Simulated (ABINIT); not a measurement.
CsNbN2 (Fd-3m), treated twice.

It takes space group Fd-3m (No. 227, cubic). The conventional cell has a = 8.962 Å, b = 8.962 Å, c = 8.962 Å, α = 90.00°, β = 90.00°, γ = 90.00°. Nearest to Cs lie 12 N at 3.72 Å and 4 Cs at 3.88 Å and 4 Nb at 3.88 Å. Nearest to Nb lie 4 N at 1.94 Å. Nearest to N lie 2 Nb at 1.94 Å and 6 Cs at 3.72 Å. Farther neighbours and most contacts between anions are not listed.

```xyz
8
Lattice="0.0000 4.4812 4.4812 4.4812 0.0000 4.4812 4.4812 4.4812 0.0000" Properties=species:S:1:pos:R:3 pbc="T T T"
Cs    2.2406    2.2406    2.2406
Cs    0.0000    0.0000    0.0000
Nb    6.7217    6.7217    6.7217
Nb    4.4812    4.4812    4.4812
N     5.6014    5.6014    5.6014
N     5.6014    3.3609    3.3609
N     3.3609    5.6014    3.3609
N     3.3609    3.3609    5.6014
```

The cell and positions are those that the Materials Project relaxed with its own functionals (PBE, PBE+U or r2SCAN), kept fixed. Spin-orbit coupling is left out unless a run names it.

The first (ABINIT, G0W0 on PBEsol, norm-conserving files, 2×2×2 mesh, 251 bands, screening to 130.6 eV, Godby-Needs plasmon pole) moved the gap on the mesh from 1.59 eV to 2.40 eV.

Question: What gap does the second give (ABINIT, evGW on PBEsol, norm-conserving files, 2×2×2 mesh, 251 bands, screening to 130.6 eV, Godby-Needs plasmon pole, carried to self-consistency)?

2.65 eV, that is +0.25 eV from the first. Updating W too weakens the screening and widens the gap further.

The 2×2×2 mesh is coarse for this cell, which bears on the long-range parts of exchange and screening.

In the updated screening the q = 0 part is built from Kohn-Sham bands under a rigid shift, the other q from the quasiparticle levels.

Measured cost of this study's runs, whether or not they are used above (ABINIT, PBEsol, CsNbN2, 8 atoms, cutoff 37 Ha), on shared hosts:

| run | k-mesh | bands | screening cutoff | frequencies | hardware | runs | wall time |
| --- | --- | --- | --- | --- | --- | --- | --- |
| SCF | 4×4×4 | – | – | – | 4 MPI ranks of Arm Neoverse V1 | 1 | 91 s |
| states at fixed density | 2×2×2 | 275 | – | – | 3 MPI ranks of Arm Neoverse V1 | 1 | 4.4 min |
| screening | 2×2×2 | 251 | 4.8 Ha | plasmon pole | 4 MPI ranks of Arm Neoverse V1 | 1 | 2.2 min |
| G0W0 self-energy | 2×2×2 | 251 | 4.8 Ha | plasmon pole | 4 MPI ranks of Arm Neoverse V1 | 1 | 48 s |
| screening, one cycle | 2×2×2 | 251 | 4.8 Ha | plasmon pole | 4 MPI ranks of Arm Neoverse V1 | 4 | 45 to 90 s each |
| evGW self-energy, one cycle | 2×2×2 | 251 | 4.8 Ha | plasmon pole | 4 MPI ranks of Arm Neoverse V1 | 2 | 5.9 min each |

Each time is that of one step. Some steps read the files of earlier runs, which need not all be listed here.

[Paths, hosts, dates, memory and timing lines, banners, echoed tables and standing remarks are left out of the program output.]

[Logs are printed without paths, hosts, clocks, repeated set-up lines and the standing remarks that a program may print on its own settings, such as how far it seeks lower states.]

[Runs of the session that timed out or met a known fault of the program may be left out.]

[Hosts, paths, dates, database ids (printed as entryN), source tags and the programs' standing remarks are cut or masked in the printed files.]

[G0W0 gaps are taken among the corrected bands and points alone; a level outside them can change the order at an edge.]

[Where the unnamed code stands beside ABINIT at settings called matched, ABINIT's density can come from a denser mesh and the files from another edition; pairs whose starting gaps differed by over 0.03 eV were left out, so agreement reads better than it is.]
